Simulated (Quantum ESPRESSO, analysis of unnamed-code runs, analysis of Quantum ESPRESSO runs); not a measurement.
# Reproducing a measured local vibrational mode: N-H pair in ZnO (Quantum ESPRESSO)

How near does this set-up come to the measured local vibrational mode? Subject: N-H pair in ZnO. Set-up: LDA, GBRV 1.5 LDA, 72-site cell, LDA lattice, k: the zone centre alone. The model is a cell of 72 host atoms with N put on another atom's site and H put in between. The frequencies come from force constants among the defect atom and its neighbours, with the masses of the isotopes named. A local or semilocal functional is the cheapest first rung.

**The experiment.** N-H stretch, 1H: 3150.6 cm⁻¹, by FTIR absorption (quoted in “Hydrogen-related defects in hydrothermally grown ZnO studied by Fourier Transform Infrared Spectroscopy”, 2010, Halvard Haug, quoting earlier work (2007)). N-D stretch, 2H: 2339.7 cm⁻¹, by FTIR absorption (quoted in “Hydrogen-related defects in hydrothermally grown ZnO studied by Fourier Transform Infrared Spectroscopy”, 2010, Halvard Haug, quoting earlier work (2007)). The calculation is set beside it at the end.

Method: Quantum ESPRESSO plane-wave DFT, LDA, GBRV 1.5 LDA potentials; relaxation of all atoms of a defect supercell, in Quantum ESPRESSO 7.5.

### Step 1. Set-up

The cell holds 73 atoms: 36 Zn, 35 O, 1 N and 1 H. Cell: a = 9.568 Å, b = 9.568 Å, c = 10.313 Å, α = 90.0°, β = 90.0°, γ = 120.0°. It derives from ZnO (space group P6_3mc). Nearest the centre at fractional (0.502, 0.584, 0.424): N36 at 0.49 Å, H73 at 0.49 Å, Zn46 at 1.83 Å, Zn38 at 1.84 Å, Zn33 at 1.85 Å, Zn14 at 2.46 Å, O60 at 2.78 Å, O68 at 2.81 Å.

The host's primitive cell comes from a first run (Quantum ESPRESSO plane-wave DFT, LDA, GBRV 1.5 LDA potentials; relaxation of cell and atoms of a defect-free cell): vectors of 3.189, 3.189 and 5.156 Å. That is 11.36 Å³ an atom, 4.6 % under the diffraction cell's volume. The supercell is built on it.

### Step 2. Relaxation, charge 0

Every later number rests on the structure around the defect, so the atoms are relaxed at the host's lattice first.

pw.in

```
&CONTROL
  calculation = 'relax'
  prefix = 'pwscf'
  outdir = './tmp'
  pseudo_dir = './pseudo'
  tprnfor = .true.
  disk_io = 'low'
  nstep = 70
  forc_conv_thr = 0.00039
  etot_conv_thr = 0.0001
/
&SYSTEM
  ibrav = 0
  nat = 73
  ntyp = 4
  ecutwfc = 45
  ecutrho = 360
  nbnd = 472
  occupations = 'smearing'
  smearing = 'fd'
  degauss = 0.00073499
  nosym = .true.
/
&ELECTRONS
  conv_thr = 7d-08
  electron_maxstep = 100
  mixing_beta = 0.5
/
&IONS
  ion_dynamics = 'bfgs'
/
ATOMIC_SPECIES
Zn    65.3800 zn_lda_v1.uspp.F.UPF
O     15.9990 o_lda_v1.2.uspp.F.UPF
N     14.0070 n_lda_v1.2.uspp.F.UPF
H      1.0080 h_lda_v1.4.uspp.F.UPF
CELL_PARAMETERS angstrom
   9.5683404584    0.0000000000    0.0000000000
  -4.7841702292    8.2864259925    0.0000000000
   0.0000000000    0.0000000000   10.3127043002
ATOMIC_POSITIONS crystal
Zn     0.1128501253    0.2222571373    0.2512472461
Zn     0.2212724088    0.1120476877    0.0013575041
O      0.2201305167    0.1108278562    0.1900173114
O      0.1129005377    0.2219151541    0.4400284115
Zn     0.1111106712    0.2231043925    0.7519057982
Zn     0.2227712132    0.1096160338    0.4992145246
O      0.2204666622    0.1105785349    0.6880655118
O      0.1125821760    0.2224194216    0.9408113887
Zn     0.1128905965    0.5578223708    0.2498575734
Zn     0.2240934832    0.4460791620    0.0011867617
O      0.2202823793    0.4423101133    0.1897627211
O      0.1130006772    0.5566068705    0.4381547387
Zn     0.1120460919    0.5551434604    0.7485569136
Zn     0.2214441950    0.4427027625    0.5014875617
O      0.2218607553    0.4424869209    0.6883779655
O      0.1105684050    0.5543635703    0.9376716591
Zn     0.1128618855    0.8884325152    0.2496424684
Zn     0.2206273325    0.7784817796    0.0005697962
O      0.2224682781    0.7767122894    0.1909403136
O      0.1088068145    0.8871203781    0.4392807166
Zn     0.1113815357    0.8895800731    0.7520045450
Zn     0.2236720644    0.7798496043    0.5010654481
O      0.2204584773    0.7754745257    0.6892412745
O      0.1087545404    0.8875598186    0.9397522789
Zn     0.4445418225    0.2232200954    0.2484216291
Zn     0.5557809238    0.1132051107    0.0007384288
O      0.5565883243    0.1122637397    0.1877068311
O      0.4439013742    0.2230507179    0.4377669951
Zn     0.4438555902    0.2201831972    0.7511053831
Zn     0.5567404506    0.1103254921    0.5012521809
O      0.5551898158    0.1097502195    0.6877824434
O      0.4443714040    0.2231774743    0.9376511380
Zn     0.4457811480    0.5579562429    0.2499925171
Zn     0.5544799502    0.4426390594    0.0014248121
O      0.5548557982    0.4436975370    0.1875381414
N      0.4464362311    0.5555911347    0.4399943250
Zn     0.4428338139    0.5532618637    0.7505710584
Zn     0.5554598450    0.4428665954    0.4988286162
O      0.5550221834    0.4437379181    0.6912041365
O      0.4461962154    0.5551609091    0.9387326251
Zn     0.4468242390    0.8898065253    0.2503496156
Zn     0.5565717177    0.7800606886    0.0007663654
O      0.5561093877    0.7783906516    0.1874955853
O      0.4465194087    0.8903220435    0.4384371996
Zn     0.4432415203    0.8874386120    0.7486622550
Zn     0.5543050732    0.7759662922    0.5013887470
O      0.5562639454    0.7773499364    0.6910633355
O      0.4446889690    0.8884766787    0.9412218378
Zn     0.7790756468    0.2228281295    0.2517823316
Zn     0.8909998110    0.1129601700   -0.0004370679
O      0.8897468965    0.1132605864    0.1902161455
O      0.7778505685    0.2201742621    0.4392243416
Zn     0.7772924464    0.2229460719    0.7518224932
Zn     0.8890559236    0.1127359058    0.5014508330
O      0.8912801950    0.1121110825    0.6895474291
O      0.7776902616    0.2224073978    0.9412836837
Zn     0.7801089193    0.5563801185    0.2497572753
Zn     0.8898643633    0.4456554328   -0.0014943614
O      0.8897908618    0.4468208528    0.1895680927
O      0.7765746309    0.5551203374    0.4376831585
Zn     0.7758931347    0.5539448790    0.7491068904
Zn     0.8877279525    0.4435908759    0.5018290067
O      0.8883127548    0.4421541856    0.6890476957
O      0.7761805833    0.5553184117    0.9407147372
Zn     0.7799060040    0.8898468238    0.2492382874
Zn     0.8901634539    0.7801865783    0.0002509572
O      0.8896662823    0.7791734142    0.1909378072
O      0.7797974174    0.8909544452    0.4389472910
Zn     0.7796967826    0.8890089328    0.7510291105
Zn     0.8875781803    0.7788775273    0.5001602341
O      0.8892421885    0.7768304627    0.6877469976
O      0.7786103335    0.8912548749    0.9391543661
H      0.5592855743    0.6128795297    0.4096910689
K_POINTS gamma
```

Launch:

```bash
OMP_NUM_THREADS=1 mpirun -n 4 pw.x -in pw.in > pw.out
```

Output:

```text
This program is part of the open-source Quantum ESPRESSO suite
     for quantum simulation of materials; please cite
         "P. Giannozzi et al., J. Phys.:Condens. Matter 21 395502 (2009);
         "P. Giannozzi et al., J. Phys.:Condens. Matter 29 465901 (2017);
         "P. Giannozzi et al., J. Chem. Phys. 152 154105 (2020);
          URL
     in publications or presentations arising from this work. More details at

     gamma-point specific algorithms are used

     Subspace diagonalization in iterative solution of the eigenvalue problem:
     one sub-group per band group will be used
     scalapack distributed-memory algorithm (size of sub-group:  2*  2 procs)

     --------------------
     sticks:   dense  smooth     PW     G-vecs:    dense   smooth      PW
     Min        2026    1013    253               159125    56283    7049
     Max        2037    1016    258               159130    56288    7050
     Sum        8125    4057   1027               636513   225143   28199

     Using Slab Decomposition

     bravais-lattice index     =            0
     lattice parameter (alat)  =      18.0815  a.u.
     unit-cell volume          =    5517.8900 (a.u.)^3
     number of atoms/cell      =           73
     number of atomic types    =            4
     number of electrons       =       936.00
     number of Kohn-Sham states=          472
     kinetic-energy cutoff     =      45.0000  Ry
     charge density cutoff     =     360.0000  Ry
     scf convergence threshold =      7.0E-08
     mixing beta               =       0.5000
     number of iterations used =            8  plain     mixing
     energy convergence thresh.=      1.0E-04
     force convergence thresh. =      3.9E-04
     Exchange-correlation=  SLA  PZ   NOGX NOGC
                           (   1   1   0   0   0   0   0)
     nstep                     =           70

     celldm(1)=  18.081543  celldm(2)=   0.000000  celldm(3)=   0.000000
     celldm(4)=   0.000000  celldm(5)=   0.000000  celldm(6)=   0.000000

     crystal axes: (cart. coord. in units of alat)
               a(1) = (   1.000000   0.000000   0.000000 )
               a(2) = (  -0.500000   0.866025   0.000000 )
               a(3) = (   0.000000   0.000000   1.077794 )

     reciprocal axes: (cart. coord. in units 2 pi/alat)
               b(1) = (  1.000000  0.577350 -0.000000 )
               b(2) = (  0.000000  1.154701  0.000000 )
               b(3) = (  0.000000 -0.000000  0.927821 )

     PseudoPot. # 1 for Zn read from file:
     zn_lda_v1.uspp.F.UPF
     Pseudo is Ultrasoft, Zval = 20.0
     Generated by new atomic code, or converted to UPF format
     Using radial grid of  943 points,  6 beta functions with:
                l(1) =   0
                l(2) =   0
                l(3) =   1
                l(4) =   1
                l(5) =   2
                l(6) =   2
     Q(r) pseudized with  8 coefficients,  rinner =    1.100   1.100   1.100
                                                       1.100   1.100

     PseudoPot. # 2 for O  read from file:
     o_lda_v1.2.uspp.F.UPF
     Pseudo is Ultrasoft + core correction, Zval =  6.0
     Generated by new atomic code, or converted to UPF format
     Using radial grid of  737 points,  5 beta functions with:
                l(1) =   0
                l(2) =   0
                l(3) =   1
                l(4) =   1
                l(5) =   2
     Q(r) pseudized with  8 coefficients,  rinner =    0.900   0.900   0.900
                                                       0.900   0.900

     PseudoPot. # 3 for N  read from file:
     n_lda_v1.2.uspp.F.UPF
     Pseudo is Ultrasoft + core correction, Zval =  5.0
     Generated by new atomic code, or converted to UPF format
     Using radial grid of  729 points,  4 beta functions with:
                l(1) =   0
                l(2) =   0
                l(3) =   1
                l(4) =   1
     Q(r) pseudized with  8 coefficients,  rinner =    0.900   0.900   0.900

     PseudoPot. # 4 for H  read from file:
     h_lda_v1.4.uspp.F.UPF
     Pseudo is Ultrasoft, Zval =  1.0
     Generated by new atomic code, or converted to UPF format
     Using radial grid of  615 points,  2 beta functions with:
                l(1) =   0
                l(2) =   0
     Q(r) pseudized with  8 coefficients,  rinner =    0.700

     atomic species   valence    mass     pseudopotential
     Zn               20.00    65.38000     Zn( 1.00)
     O                 6.00    15.99900     O ( 1.00)
     N                 5.00    14.00700     N ( 1.00)
     H                 1.00     1.00800     H ( 1.00)

     No symmetry found

   Cartesian axes

     site n.     atom                  positions (alat units)
         1        Zn     tau(   1) = (   0.0017216   0.1924803   0.2707929  )
         2        Zn     tau(   2) = (   0.1652486   0.0970361   0.0014631  )
         3        O      tau(   3) = (   0.1647166   0.0959797   0.2047996  )
         4        O      tau(   4) = (   0.0019430   0.1921842   0.4742602  )
         5        Zn     tau(   5) = (  -0.0004415   0.1932141   0.8103999  )
         6        Zn     tau(   6) = (   0.1679632   0.0949303   0.5380506  )
         7        O      tau(   7) = (   0.1651774   0.0957638   0.7415932  )
         8        O      tau(   8) = (   0.0013725   0.1926209   1.0140013  )
         9        Zn     tau(   9) = (  -0.1660206   0.4830883   0.2692951  )
        10        Zn     tau(  10) = (   0.0010539   0.3863159   0.0012791  )
        11        O      tau(  11) = (  -0.0008727   0.3830518   0.2045252  )
        12        O      tau(  12) = (  -0.1653028   0.4820357   0.4722407  )
        13        Zn     tau(  13) = (  -0.1655256   0.4807683   0.8067905  )
        14        Zn     tau(  14) = (   0.0000928   0.3833918   0.5405005  )
        15        O      tau(  15) = (   0.0006173   0.3832049   0.7419300  )
        16        O      tau(  16) = (  -0.1666134   0.4800929   1.0106173  )
        17        Zn     tau(  17) = (  -0.3313544   0.7694051   0.2690633  )
        18        Zn     tau(  18) = (  -0.1686136   0.6741850   0.0006141  )
        19        O      tau(  19) = (  -0.1658879   0.6726526   0.2057944  )
        20        O      tau(  20) = (  -0.3347534   0.7682688   0.4734543  )
        21        Zn     tau(  21) = (  -0.3334085   0.7703989   0.8105063  )
        22        Zn     tau(  22) = (  -0.1662527   0.6753696   0.5400456  )
        23        O      tau(  23) = (  -0.1672788   0.6715806   0.7428604  )
        24        O      tau(  24) = (  -0.3350254   0.7686494   1.0128598  )
[...]
atom    5 type  1   force =    -0.00001415    0.00022482    0.00006689
     atom    6 type  1   force =    -0.00009019    0.00004051   -0.00009387
     atom    7 type  2   force =     0.00025445    0.00005325    0.00009402
     atom    8 type  2   force =    -0.00003614    0.00002214    0.00011318
     atom    9 type  1   force =    -0.00009273   -0.00016978    0.00011305
     atom   10 type  1   force =     0.00042268    0.00037203   -0.00002129
     atom   11 type  2   force =    -0.00009144   -0.00000328   -0.00002712
     atom   12 type  2   force =    -0.00007959   -0.00006880    0.00005168
     atom   13 type  1   force =     0.00019092    0.00013073    0.00009405
     atom   14 type  1   force =    -0.00020604   -0.00028855   -0.00010810
     atom   15 type  2   force =    -0.00010214    0.00003377    0.00015387
     atom   16 type  2   force =     0.00015435   -0.00031224   -0.00011362
[...]
Total force =     0.002601     Total SCF correction =     0.000094
     Energy error            =      1.3E-05 Ry
     Gradient error          =      5.9E-04 Ry/Bohr

     number of scf cycles    =  25
     number of bfgs steps    =  24

     energy             old  =  -17758.2980837542 Ry
     energy             new  =  -17758.2980972244 Ry

     CASE: energy            _new < energy            _old

     new trust radius        =       0.0035476879 bohr
     new conv_thr            =       0.0000000007 Ry

ATOMIC_POSITIONS (crystal)
Zn               0.1086946346        0.2200048103        0.2502917523
Zn               0.2206175031        0.1102458930        0.0007258874
O                0.2201150455        0.1095185846        0.1896380778
O                0.1172356967        0.2278370659        0.4391827383
Zn               0.1145977778        0.2254360453        0.7471429926
Zn               0.2197580474        0.1077660369        0.4999721839
O                0.2220874219        0.1096385383        0.6889372638
O                0.1107799488        0.2212535740        0.9362766053
Zn               0.1087067986        0.5553841662        0.2503448322
Zn               0.2201602549        0.4433776403       -0.0041058940
O                0.2128277084        0.4397437608        0.1841234602
O                0.1172664014        0.5558539337        0.4392161996
Zn               0.1145784914        0.5556427175        0.7471762602
Zn               0.2404706718        0.4534317160        0.4946949918
O                0.2285045842        0.4475050256        0.6845212409
O                0.1107722613        0.5561637867        0.9363169090
[...]
NEW-OLD atomic charge density approx. for the potential

     Check: negative core charge=   -0.000002

     Self-consistent Calculation

     iteration #  1     ecut=    45.00 Ry     beta= 0.50
     Davidson diagonalization with overlap
     ethr =  1.00E-06,  avg # of iterations =  3.0

     Threshold (ethr) on eigenvalues was too large:
     Diagonalizing with lowered threshold

     Davidson diagonalization with overlap
     ethr =  4.64E-10,  avg # of iterations =  5.0

     total energy              =  -17758.29810641 Ry
     estimated scf accuracy    <       0.00000679 Ry

     iteration #  2     ecut=    45.00 Ry     beta= 0.50
     Davidson diagonalization with overlap
     ethr =  7.25E-10,  avg # of iterations =  2.0

     total energy              =  -17758.29810690 Ry
     estimated scf accuracy    <       0.00000084 Ry

     iteration #  3     ecut=    45.00 Ry     beta= 0.50
     Davidson diagonalization with overlap
     ethr =  8.96E-11,  avg # of iterations =  3.0

     total energy              =  -17758.29810700 Ry
     estimated scf accuracy    <       0.00000027 Ry

     iteration #  4     ecut=    45.00 Ry     beta= 0.50
     Davidson diagonalization with overlap
     ethr =  2.92E-11,  avg # of iterations =  3.0

     total energy              =  -17758.29810705 Ry
     estimated scf accuracy    <       0.00000002 Ry

     iteration #  5     ecut=    45.00 Ry     beta= 0.50
     Davidson diagonalization with overlap
     ethr =  2.46E-12,  avg # of iterations =  3.0

     total energy              =  -17758.29810705 Ry
     estimated scf accuracy    <          4.2E-09 Ry

     iteration #  6     ecut=    45.00 Ry     beta= 0.50
     Davidson diagonalization with overlap
     ethr =  4.52E-13,  avg # of iterations =  3.0

     End of self-consistent calculation

          k = 0.0000 0.0000 0.0000 ( 14100 PWs)   bands (ev):

  -113.7013-113.5598-113.5544-113.5215-113.4913-113.4846-113.4835-113.4772
  -113.4767-113.4767-113.4763-113.4761-113.4751-113.4742-113.4731-113.4720
  -113.4710-113.4693-113.4681-113.4646-113.4645-113.4641-113.4610-113.4568
  -113.4562-113.4554-113.4528-113.4504-113.4503-113.4500-113.4434-113.4428
  -113.4362-113.4358-113.4149-113.4148 -68.3642 -68.3597 -68.3561 -68.2362
[...]
7.1500   7.1652   7.1729   7.2279   7.2319   7.2385   7.2458   7.2562
     7.3025   7.3533   7.4234   7.5756   7.6890   7.7081   7.7157   7.7197
     7.7257   7.7295   7.7309   7.7348   7.7422   7.7529   7.7951   7.8360
     7.8738   7.8790   7.8795   7.9160   7.9346   7.9385   7.9469   7.9477
     7.9538   7.9560   7.9582   7.9615   7.9643   8.0878   8.1521   8.2984
     8.3408   8.3462   8.3530   8.3687   8.3709   8.4261   8.5195   8.5962
     8.6087   8.6124   8.6187   8.6452   8.7163   8.8266   8.8338   8.8399
     9.0011   9.2048   9.2621   9.3485  10.0776  12.7364  12.7556  13.4978

     the Fermi energy is     9.6166 ev

!    total energy              =  -17758.29810705 Ry
     estimated scf accuracy    <          3.6E-10 Ry
     smearing contrib. (-TS)   =      -0.00000000 Ry
     internal energy E=F+TS    =  -17758.29810705 Ry

     The total energy is F=E-TS. E is the sum of the following terms:
     one-electron contribution =  -14250.40451768 Ry
     hartree contribution      =    7523.15109766 Ry
     xc contribution           =   -1758.06246847 Ry
     ewald contribution        =   -9272.98221855 Ry

     convergence has been achieved in   6 iterations

     Forces acting on atoms (cartesian axes, Ry/au):

[...]
atom   66 type  1   force =    -0.00029934   -0.00007616   -0.00004763
     atom   67 type  2   force =     0.00021533    0.00006112   -0.00004578
     atom   68 type  2   force =     0.00019539    0.00014383    0.00015821
     atom   69 type  1   force =     0.00013007    0.00000079    0.00010035
     atom   70 type  1   force =    -0.00003882   -0.00000723   -0.00024697
     atom   71 type  2   force =     0.00015514   -0.00000541   -0.00007640
     atom   72 type  2   force =    -0.00024626   -0.00015891    0.00019634
     atom   73 type  4   force =    -0.00032034   -0.00010255   -0.00000307

     Total force =     0.001993     Total SCF correction =     0.000076
     Energy error            =      9.8E-06 Ry
     Gradient error          =      3.9E-04 Ry/Bohr

     bfgs converged in  26 scf cycles and  25 bfgs steps
     (criteria: energy <  1.0E-04 Ry, force <  3.9E-04 Ry/Bohr)

     End of BFGS Geometry Optimization

     Final energy             =  -17758.2981070519 Ry

     File ./tmp/pwscf.bfgs deleted, as requested
Begin final coordinates

ATOMIC_POSITIONS (crystal)
[...]
Zn               0.8871884457        0.7769086859        0.0028099417
O                0.8842135034        0.7754323614        0.1918384626
O                0.7750128008        0.8904062317        0.4414885924
Zn               0.7810747146        0.8921674412        0.7513192700
Zn               0.8836503373        0.7750932711        0.5009578913
O                0.8875860425        0.7770748463        0.6896886224
O                0.7785872051        0.8894933865        0.9399529362
H                0.5877567509        0.6266920664        0.4016277852
End final coordinates

=------------------------------------------------------------------------------=
   JOB DONE.
=------------------------------------------------------------------------------=
```

Elapsed: 33 min, on 4 MPI ranks of Arm Neoverse V1, shared host; peak memory 2.2 GiB.

(Part 1 of 2 ends here.)

[Logs are printed without paths, hosts, clocks, repeated set-up lines and the standing remarks that a program may print on its own settings, such as how far it seeks lower states.]

[Hosts, paths, dates, database ids (printed as entryN), source tags and the programs' standing remarks are cut or masked in the printed files.]

[For some hosts the program warned that the k-mesh of the response run may be too coarse for force constants and the static dielectric constant; such warnings are not shown here.]
